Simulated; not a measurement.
# Charge state 0 of Si_i (8-fold void) in SiO2 (P3_221)

How does the lattice of SiO2 (P3_221) respond to Si_i (8-fold void) at charge 0, and which states lie at the filling edge? The model is a cell of 72 host atoms with 1 Si put in.

Calculated with an electronic-structure code; plane-wave PAW DFT, PBEsol; relaxation and single points of a defect supercell.

## 1. The structure

The cell holds 73 atoms: 25 Si and 48 O. Cell: a = 9.896 Å, b = 9.896 Å, c = 10.882 Å, α = 90.0°, β = 90.0°, γ = 120.0°. It derives from SiO2 (space group P3_221). Nearest the centre at fractional (1.000, 0.174, 0.417): Si73 at 0.00 Å, O53 at 2.28 Å, O4 at 2.28 Å, O59 at 2.28 Å, O7 at 2.28 Å, O15 at 2.39 Å, O45 at 2.39 Å, Si11 at 2.48 Å.

The host's dielectric constants go in as inputs: (2.49, 2.49, 2.52) for the electrons alone, (4.63, 4.63, 4.85) with the ions, from a response run on this crystal (DFPT, PBEsol) at that run's own cell.

The cell's shortest repeat is 9.9 Å.

## 2. Relaxing the atoms, PBEsol

Each atom starts 0.05 Å or so off its site in a random direction: a symmetric start keeps its symmetry, and would miss off-centre moves and Jahn–Teller distortions. Forces are taken at one point at (¼, ¼, ¼).

q0.relax/input.yaml

```yaml
crystal:
  lattice:
    - [9.89647401, 0.0, 0.0]
    - [-4.94823701, 8.5705979, 0.0]
    - [0.0, 0.0, 10.88248217]
  atoms:
    - { symbol: Si, position: [0.0, 0.23513139, 0.16666667] }
    - { symbol: Si, position: [0.26486861, 0.26486861, 0.0] }
    - { symbol: Si, position: [0.23513139, 0.0, 0.33333333] }
    - { symbol: O, position: [0.07267881, 0.36643258, 0.27399048] }
    - { symbol: O, position: [0.29375378, 0.42732119, 0.44065715] }
    - { symbol: O, position: [0.13356742, 0.20624622, 0.10732382] }
    - { symbol: O, position: [0.20624622, 0.13356742, 0.39267618] }
    - { symbol: O, position: [0.42732119, 0.29375378, 0.05934285] }
    - { symbol: O, position: [0.36643258, 0.07267881, 0.22600952] }
    - { symbol: Si, position: [0.0, 0.23513139, 0.66666667] }
    - { symbol: Si, position: [0.26486861, 0.26486861, 0.5] }
    - { symbol: Si, position: [0.23513139, 0.0, 0.83333333] }
    - { symbol: O, position: [0.07267881, 0.36643258, 0.77399048] }
    - { symbol: O, position: [0.29375378, 0.42732119, 0.94065715] }
    - { symbol: O, position: [0.13356742, 0.20624622, 0.60732382] }
    - { symbol: O, position: [0.20624622, 0.13356742, 0.89267618] }
    - { symbol: O, position: [0.42732119, 0.29375378, 0.55934285] }
    - { symbol: O, position: [0.36643258, 0.07267881, 0.72600952] }
    - { symbol: Si, position: [0.0, 0.73513139, 0.16666667] }
    - { symbol: Si, position: [0.26486861, 0.76486861, 0.0] }
    - { symbol: Si, position: [0.23513139, 0.5, 0.33333333] }
    - { symbol: O, position: [0.07267881, 0.86643258, 0.27399048] }
    - { symbol: O, position: [0.29375378, 0.92732119, 0.44065715] }
    - { symbol: O, position: [0.13356742, 0.70624622, 0.10732382] }
    - { symbol: O, position: [0.20624622, 0.63356742, 0.39267618] }
    - { symbol: O, position: [0.42732119, 0.79375378, 0.05934285] }
    - { symbol: O, position: [0.36643258, 0.57267881, 0.22600952] }
    - { symbol: Si, position: [0.0, 0.73513139, 0.66666667] }
    - { symbol: Si, position: [0.26486861, 0.76486861, 0.5] }
    - { symbol: Si, position: [0.23513139, 0.5, 0.83333333] }
    - { symbol: O, position: [0.07267881, 0.86643258, 0.77399048] }
    - { symbol: O, position: [0.29375378, 0.92732119, 0.94065715] }
    - { symbol: O, position: [0.13356742, 0.70624622, 0.60732382] }
    - { symbol: O, position: [0.20624622, 0.63356742, 0.89267618] }
    - { symbol: O, position: [0.42732119, 0.79375378, 0.55934285] }
    - { symbol: O, position: [0.36643258, 0.57267881, 0.72600952] }
    - { symbol: Si, position: [0.5, 0.23513139, 0.16666667] }
    - { symbol: Si, position: [0.76486861, 0.26486861, 0.0] }
    - { symbol: Si, position: [0.73513139, 0.0, 0.33333333] }
    - { symbol: O, position: [0.57267881, 0.36643258, 0.27399048] }
    - { symbol: O, position: [0.79375378, 0.42732119, 0.44065715] }
    - { symbol: O, position: [0.63356742, 0.20624622, 0.10732382] }
    - { symbol: O, position: [0.70624622, 0.13356742, 0.39267618] }
    - { symbol: O, position: [0.92732119, 0.29375378, 0.05934285] }
    - { symbol: O, position: [0.86643258, 0.07267881, 0.22600952] }
    - { symbol: Si, position: [0.5, 0.23513139, 0.66666667] }
    - { symbol: Si, position: [0.76486861, 0.26486861, 0.5] }
    - { symbol: Si, position: [0.73513139, 0.0, 0.83333333] }
    - { symbol: O, position: [0.57267881, 0.36643258, 0.77399048] }
    - { symbol: O, position: [0.79375378, 0.42732119, 0.94065715] }
    - { symbol: O, position: [0.63356742, 0.20624622, 0.60732382] }
    - { symbol: O, position: [0.70624622, 0.13356742, 0.89267618] }
    - { symbol: O, position: [0.92732119, 0.29375378, 0.55934285] }
    - { symbol: O, position: [0.86643258, 0.07267881, 0.72600952] }
    - { symbol: Si, position: [0.5, 0.73513139, 0.16666667] }
    - { symbol: Si, position: [0.76486861, 0.76486861, 0.0] }
    - { symbol: Si, position: [0.73513139, 0.5, 0.33333333] }
    - { symbol: O, position: [0.57267881, 0.86643258, 0.27399048] }
    - { symbol: O, position: [0.79375378, 0.92732119, 0.44065715] }
    - { symbol: O, position: [0.63356742, 0.70624622, 0.10732382] }
    - { symbol: O, position: [0.70624622, 0.63356742, 0.39267618] }
    - { symbol: O, position: [0.92732119, 0.79375378, 0.05934285] }
    - { symbol: O, position: [0.86643258, 0.57267881, 0.22600952] }
    - { symbol: Si, position: [0.5, 0.73513139, 0.66666667] }
    - { symbol: Si, position: [0.76486861, 0.76486861, 0.5] }
    - { symbol: Si, position: [0.73513139, 0.5, 0.83333333] }
    - { symbol: O, position: [0.57267881, 0.86643258, 0.77399048] }
    - { symbol: O, position: [0.79375378, 0.92732119, 0.94065715] }
    - { symbol: O, position: [0.63356742, 0.70624622, 0.60732382] }
    - { symbol: O, position: [0.70624622, 0.63356742, 0.89267618] }
    - { symbol: O, position: [0.92732119, 0.79375378, 0.55934285] }
    - { symbol: O, position: [0.86643258, 0.57267881, 0.72600952] }
    - { symbol: Si, position: [1.0, 0.173757, 0.416667] }
  host:
    repeats: [2, 2, 2]
    atoms:
      - { symbol: Si, position: [0.0, 0.47026278, 0.33333333] }
      - { symbol: Si, position: [0.52973722, 0.52973722, 0.0] }
      # ... 7 more atoms of the perfect host
basis:
  ecutwfc: 420
  xc_grid: 2
hamiltonian:
  xc: pbesol
  pseudopotentials: { kind: paw, paw: { folder: soft_1 }, xc_functional: pbe }
kpoints:
  mp_grid: { grid: [1, 1, 1], shift: [0.25, 0.25, 0.25] }
scf:
  occupations: { method: fixed }
  max_iter: 60
output:
  forces: true
  charged_corrections:
    epsilon: [2.49, 2.49, 2.52]
    static_epsilon: [4.63, 4.63, 4.85]
    defect_position: [1.0, 0.173757, 0.416667]
relax:
  f_tol: 0.02
  max_steps: 80
  random_displacement: { amplitude: 0.05, seed: 2107 }
checkpoint:
  write: "../q0.relax.run"
  compress: false
  write_wavefunctions: true
  write_every: 100000
```

Run with:

```console
> dft run input.yaml --threads 4 --pin off --max-ram 7536MiB --backend cpu --events-out ev --progress --plain --runs-dir out
```

Numbers of over 12 decimals in the logs are rounded to 6 here.

Log:

```text
[... repeated set-up lines and file paths are left out, and long positions are rounded to six places ...]
Engine: dft, aarch64-unknown-linux-gnu
Pseudopotentials: kind: paw
Pseudopotential: Si, paw, valence charge 4, recommended cutoff 420 eV (normal), soft_1/Si.paw
Pseudopotential: O, paw, valence charge 6, recommended cutoff 420 eV (normal), soft_1/O.paw
Functional definition: PBEsol
  exchange = pbesol_x
  correlation = pbesol_c
Crystal: 73 atoms, lattice volume = 923.038 Å³
Basis set: ecut = 420 eV, 18049 PW (Γ), exchange–correlation on 144×144×150 points (8 copies of the dense FFT grid, shifted against one another)
Bands: 267, of which v1, the nominal top of the filled ones, is band 194 counted from 1 (193 counted from 0)
Symmetry: 1 space group operations
k-points: 1
Non-local potential: Si, projectors of the file, l = 0: 2, l = 1: 2, l = 2: 1
Non-local potential: O, projectors of the file, l = 0: 2, l = 1: 2, l = 2: 1
PAW form: soft (Blöchl's): semilocal exchange-correlation on the pseudo side does not see the compensation charge
PAW frozen core: Si, regenerated for the run's functional, and the local potential with it (the file was generated under x = pbe(κ = 0.804, μ = 0.219515), c = pbe(β = 0.066725))
PAW frozen core: O, regenerated for the run's functional, and the local potential with it (the file was generated under x = pbe(κ = 0.804, μ = 0.219515), c = pbe(β = 0.066725))
PAW one-centre angular grid: Si, 110 points (default); XC on 64 Gauss nodes
PAW one-centre angular grid: O, 110 points (default); XC on 64 Gauss nodes
Initial density: superposition of atomic densities (chi_scale 0.1, normalization cell, long waves kept (reshape's long-wave potential 0.32 eV rms))
Initial wavefunctions: pseudopotential atomic-orbital guess
Functional: x = pbesol(κ = 0.804, μ = 0.123457), c = pbesol(β = 0.046)
SCF iter   1: F=—  HF=-42564.427994 eV  |F-HF|=—  |Δ(HF+E_count)|=         —  Δρ=1.22e-1  dr2=1.28e2  ethr=3.10e-3  ⟨swp⟩=5.0  Hψ=874  notcnv=0  defer=71
preconditioner: auto → Resta (q_TF=auto, 2.361 Å⁻¹)  ε∞=3.2  [insulator: Δε(μ)=1.136 eV  Ē_g=14.000 eV  n_scr=212 (ndim 8)  ℏωp=20.9 eV  f_vac=0.006  ε∞_Penn≈3.2]
SCF iter   2: F=—  HF=-42529.786180 eV  |F-HF|=—  |Δ(HF+E_count)|=    3.46e1  Δρ=4.23e-2  dr2=8.91e0  ethr=3.10e-3  ⟨swp⟩=4.0  Hψ=624  notcnv=0  defer=71
SCF iter   3: F=—  HF=-42528.514556 eV  |F-HF|=—  |Δ(HF+E_count)|=    1.27e0  Δρ=1.97e-2  dr2=2.16e0  ethr=2.30e-3  ⟨swp⟩=3.0  Hψ=207  notcnv=0  defer=71
SCF iter   4: F=—  HF=-42528.418952 eV  |F-HF|=—  |Δ(HF+E_count)|=   9.56e-2  Δρ=3.46e-3  dr2=1.33e-1  ethr=5.56e-4  ⟨swp⟩=3.0  Hψ=423  notcnv=0  defer=71
SCF iter   5: F=—  HF=-42528.459332 eV  |F-HF|=—  |Δ(HF+E_count)|=   4.04e-2  Δρ=2.63e-3  dr2=6.85e-2  ethr=3.44e-5  ⟨swp⟩=3.0  Hψ=398  notcnv=0  defer=71
SCF iter   6: F=—  HF=-42528.462864 eV  |F-HF|=—  |Δ(HF+E_count)|=   3.53e-3  Δρ=8.33e-4  dr2=6.90e-3  ethr=1.76e-5  ⟨swp⟩=3.0  Hψ=335  notcnv=0  defer=71
SCF iter   7: F=—  HF=-42528.468700 eV  |F-HF|=—  |Δ(HF+E_count)|=   5.84e-3  Δρ=4.87e-4  dr2=1.94e-3  ethr=1.78e-6  ⟨swp⟩=2.0  Hψ=413  notcnv=0  defer=71
SCF iter   8: F=—  HF=-42528.469818 eV  |F-HF|=—  |Δ(HF+E_count)|=   1.12e-3  Δρ=1.24e-4  dr2=2.28e-4  ethr=5.00e-7  ⟨swp⟩=2.0  Hψ=396  notcnv=0  defer=71
SCF iter   9: F=—  HF=-42528.470044 eV  |F-HF|=—  |Δ(HF+E_count)|=   2.26e-4  Δρ=6.54e-5  dr2=5.36e-5  ethr=5.87e-8  ⟨swp⟩=3.0  Hψ=350  notcnv=0  defer=71
SCF iter  10: F=-42528.470051 eV  HF=-42528.470047 eV  |F-HF|=3.42e-6  |Δ(HF+E_count)|=   3.29e-6  Δρ=2.02e-5  dr2=3.54e-6  ethr=2.58e-9  ⟨swp⟩=4.0  Hψ=991  notcnv=0
SCF 1 converged in 10 iterations: F = -42528.470051 eV  dr2 = 3.54e-6
  greatest PAW one-centre occupation: 0.871 electrons in one spin orbital (limit 2), on the O atom at site 58 (counted from 0), in its partial waves of l = 0
relax step   1: F+E_penalty+E_count = -42528.47005077 eV  Δ(F+E_penalty+E_count) = +0.000e0 eV  max|allowed force component| = 4.952e0 eV/Å  Δτ_max = 0.0000 Å  (10 SCF iters, dr2 threshold 1.00e-5 eV, accepted)
[... the SCF cycles and remarks between the steps are left out from here to the last step ...]
relax step   2: F+E_penalty+E_count = -42531.22823329 eV  Δ(F+E_penalty+E_count) = -2.758e0 eV  max|allowed force component| = 3.490e0 eV/Å  Δτ_max = 0.0840 Å  (6 SCF iters, dr2 threshold 1.00e-4 eV, accepted)
relax step   3: F+E_penalty+E_count = -42533.92628011 eV  Δ(F+E_penalty+E_count) = -2.698e0 eV  max|allowed force component| = 1.253e0 eV/Å  Δτ_max = 0.2000 Å  (6 SCF iters, dr2 threshold 1.00e-4 eV, accepted)
relax step   4: F+E_penalty+E_count = -42534.59410267 eV  Δ(F+E_penalty+E_count) = -6.678e-1 eV  max|allowed force component| = 1.109e0 eV/Å  Δτ_max = 0.2000 Å  (6 SCF iters, dr2 threshold 1.00e-4 eV, accepted)
relax step   5: F+E_penalty+E_count = -42534.75465937 eV  Δ(F+E_penalty+E_count) = -1.606e-1 eV  max|allowed force component| = 4.057e-1 eV/Å  Δτ_max = 0.0718 Å  (5 SCF iters, dr2 threshold 1.00e-4 eV, accepted)
relax step   6: F+E_penalty+E_count = -42534.81967848 eV  Δ(F+E_penalty+E_count) = -6.502e-2 eV  max|allowed force component| = 3.566e-1 eV/Å  Δτ_max = 0.2000 Å  (7 SCF iters, dr2 threshold 2.20e-5 eV, accepted)
relax step   7: F+E_penalty+E_count = -42534.90951148 eV  Δ(F+E_penalty+E_count) = -8.983e-2 eV  max|allowed force component| = 3.602e-1 eV/Å  Δτ_max = 0.1420 Å  (7 SCF iters, dr2 threshold 1.70e-5 eV, accepted)
relax step   8: F+E_penalty+E_count = -42534.94387528 eV  Δ(F+E_penalty+E_count) = -3.436e-2 eV  max|allowed force component| = 2.037e-1 eV/Å  Δτ_max = 0.0651 Å  (5 SCF iters, dr2 threshold 1.00e-4 eV, accepted)
relax step   9: F+E_penalty+E_count = -42534.95367268 eV  Δ(F+E_penalty+E_count) = -9.797e-3 eV  max|allowed force component| = 9.072e-2 eV/Å  Δτ_max = 0.0369 Å  (6 SCF iters, dr2 threshold 1.33e-5 eV, accepted)
relax step  10: F+E_penalty+E_count = -42534.95694141 eV  Δ(F+E_penalty+E_count) = -3.269e-3 eV  max|allowed force component| = 3.453e-2 eV/Å  Δτ_max = 0.0282 Å  (7 SCF iters, dr2 threshold 1.63e-6 eV, accepted)
SCF iter   1: F=—  HF=-42534.960926 eV  |F-HF|=—  |Δ(HF+E_count)|=         —  Δρ=1.08e-3  dr2=6.57e-3  ethr=1.71e-5  ⟨swp⟩=5.0  Hψ=531  notcnv=0  defer=71
SCF iter   2: F=—  HF=-42534.959285 eV  |F-HF|=—  |Δ(HF+E_count)|=   1.64e-3  Δρ=5.97e-4  dr2=2.03e-3  ethr=1.69e-6  ⟨swp⟩=2.0  Hψ=391  notcnv=0  defer=71
SCF iter   3: F=—  HF=-42534.958896 eV  |F-HF|=—  |Δ(HF+E_count)|=   3.90e-4  Δρ=1.81e-4  dr2=2.11e-4  ethr=5.23e-7  ⟨swp⟩=2.0  Hψ=366  notcnv=0  defer=71
SCF iter   4: F=—  HF=-42534.958845 eV  |F-HF|=—  |Δ(HF+E_count)|=   5.11e-5  Δρ=5.21e-5  dr2=1.25e-5  ethr=5.44e-8  ⟨swp⟩=3.0  Hψ=352  notcnv=0  defer=66
SCF iter   5: F=—  HF=-42534.957837 eV  |F-HF|=—  |Δ(HF+E_count)|=   1.01e-3  Δρ=2.02e-5  dr2=3.14e-6  ethr=3.23e-9  ⟨swp⟩=2.0  Hψ=376  notcnv=0  defer=66
SCF iter   6: F=—  HF=-42534.957836 eV  |F-HF|=—  |Δ(HF+E_count)|=   6.19e-7  Δρ=7.66e-6  dr2=4.21e-7  ethr=8.09e-10  ⟨swp⟩=2.0  Hψ=395  notcnv=0  defer=66
SCF iter   7: F=-42534.957836 eV  HF=-42534.957836 eV  |F-HF|=2.93e-8  |Δ(HF+E_count)|=   2.14e-8  Δρ=2.30e-6  dr2=4.35e-8  ethr=2.58e-11  ⟨swp⟩=5.0  Hψ=990  notcnv=0
SCF 11 converged in 7 iterations: F = -42534.957836 eV  dr2 = 4.35e-8
relax step  11: F+E_penalty+E_count = -42534.95783640 eV  Δ(F+E_penalty+E_count) = -8.950e-4 eV  max|allowed force component| = 1.458e-2 eV/Å  Δτ_max = 0.0114 Å  (7 SCF iters, accepted)
NSCF: frozen V_eff on 1 k-points
the band table was solved once a step of the walk had ended and its energy, with any forces and stress, was formed, with the checks that follow a solve (1466 applications of the Hamiltonian). They found nothing against the state; [...]
SCF converged after 7 iterations
Free energy (F): -42534.957836 eV
Harris-Foulkes:  -42534.957836 eV  (|F-HF|=2.93e-8)
Internal energy: -42534.957836 eV  (E = F + TS)
E sigma→0 (E₀):  -42534.957836 eV
Fermi energy:    5.413274 eV
--- Per-component energies (eV) ---
  E_band       = -1630.786098
  E_kinetic    = 9334.608634
  E_local      = -23278.210740  (includes V_loc(G=0)·N_el)
  E_nonlocal   = 3081.767741
  E_hartree    = 8499.779600
  E_xc         = -4818.430845
  E_vxc        = -5584.925669  (∫ρ·V_xc dr)
  E_paw        = -20029.372366  (= ΣΔE_a)
  E_vpaw       = -2183.626168  (= ΣTr[D̂ρ^β])
  E_aug_tail   = 0.039862  (compensation charges beyond the density's cutoff)
  E_ewald      = -15327.622560
  E_core_change = 2.482837  (= ΣΔE_core)
  E_smearing   = -0.000000  (= −TS)
  E_closure    = -0.000000  (closes the sum)
  Σ components = -42534.957836   (vs F -42534.957836, Δ=0.00e0)
--- Forces (eV/Å), atoms counted from 1 ---
  atom   1  Si     0.00124145     0.00404814     0.00722873
  atom   2  Si    -0.00243956     0.00325428    -0.00081968
  [... 1 atom left out ...]
  atom   4  O     -0.01457563     0.00369735    -0.00035616
  atom   5  O      0.00429380     0.01196318     0.00303287
  [... 1 atom left out ...]
  atom   7  O      0.01386505    -0.01080316    -0.00219722
  [... 3 atoms left out ...]
  atom  11  Si     0.00158637     0.00938510     0.00062840
  [... 3 atoms left out ...]
  atom  15  O      0.01117157     0.00421510     0.00142278
  [... 23 atoms left out ...]
  atom  39  Si    -0.01292475    -0.00357938    -0.00436543
  [... 5 atoms left out ...]
  atom  45  O     -0.00928716    -0.00790645     0.00133471
  [... 7 atoms left out ...]
  atom  53  O      0.00142556     0.01418192    -0.00201862
  [... 5 atoms left out ...]
  atom  59  O     -0.00006681    -0.01217617    -0.00142514
  [... 13 atoms left out ...]
  atom  73  Si     0.00005369     0.00813235     0.00201459
  max |Σ_I F_I| component: 6.15e-5 eV/Å
--- Band table (eV) ---
  k-point 0: bands = ["-16.9404", "-16.7909", "-16.5296", "-16.4081", [... 259 left out ...] "14.0600", "14.1362", "14.1755", "14.2246"]
--- Relaxed structure (11 steps of the walk, 11 accepted, 0 SCFs on fresh bases) ---
  F+E_penalty+E_count = -42534.95783640 eV   max|allowed force component| = 1.458e-2 eV/Å
  atoms:
    - { symbol: Si, position: [-0.010003, 0.232692, 0.154527] }
    - { symbol: Si, position: [0.260590, 0.262950, -0.002029] }
    [... 1 atom left out ...]
    - { symbol: O, position: [0.076331, 0.349223, 0.282393] }
    - { symbol: O, position: [0.332676, 0.440946, 0.427036] }
    [... 1 atom left out ...]
    - { symbol: O, position: [0.225706, 0.128639, 0.393773] }
    [... 3 atoms left out ...]
    - { symbol: Si, position: [0.252203, 0.265207, 0.496274] }
    [... 3 atoms left out ...]
    - { symbol: O, position: [0.164331, 0.236653, 0.637138] }
    [... 23 atoms left out ...]
    - { symbol: Si, position: [0.749268, 0.013457, 0.336901] }
    [... 5 atoms left out ...]
    - { symbol: O, position: [0.836957, 0.073135, 0.196192] }
    [... 7 atoms left out ...]
    - { symbol: O, position: [0.925147, 0.273706, 0.550793] }
    [... 5 atoms left out ...]
    - { symbol: O, position: [0.775429, 0.903232, 0.439207] }
    [... 13 atoms left out ...]
    - { symbol: Si, position: [1.000855, 0.200540, 0.416597] }
```

The job ended after 2.2 min (4 threads of Arm Neoverse V1, shared host; peak memory 1.5 GiB; 8.1 min of CPU time).

Step by step:

```tsv
step	energy less that of the first step (eV)	largest force component (eV/Å)
1	0.0000	4.9516
2	-2.7582	3.4896
3	-5.4562	1.2534
4	-6.1241	1.1093
5	-6.2846	0.4057
6	-6.3496	0.3566
7	-6.4395	0.3602
8	-6.4738	0.2037
9	-6.4836	0.0907
10	-6.4869	0.0345
11	-6.4878	0.0146
```

The atoms that moved most (Å, from the sites as typed, ahead of the random displacement, the mean shift of all atoms taken out):

```tsv
atom	dx	dy	dz	length
O15	0.150	0.258	0.326	0.442
O45	-0.298	0.001	-0.323	0.440
O5	0.313	0.114	-0.147	0.364
O43	-0.250	-0.214	0.148	0.361
Si73	-0.128	0.227	0.001	0.261
O44	-0.036	0.236	-0.019	0.240
O13	-0.186	0.144	0.024	0.236
O59	-0.067	-0.209	-0.014	0.220
```

The largest force component ends at 0.0146 eV/Å, within the tolerance of 0.02 eV/Å. The energy fell by 6.49 eV, counted from the randomly displaced start.

Neighbours of Si73 at the end:

```tsv
atom	distance (Å)
O4	1.938
O53	1.939
Si11	2.399
Si39	2.402
O7	2.665
O59	2.670
O15	2.816
O45	2.816
```

(Part 1 of 2 ends here.)

[Logs are printed without paths, hosts, clocks, repeated set-up lines and the standing remarks that a program may print on its own settings, such as how far it seeks lower states.]

[Hosts, paths, dates, database ids (printed as entryN), source tags and the programs' standing remarks are cut or masked in the printed files.]

[A defect's name tells the site on which it was built; relaxed atoms can leave that site.]

[For some hosts the program warned that the k-mesh of the response run may be too coarse for force constants and the static dielectric constant; such warnings are not shown here.]
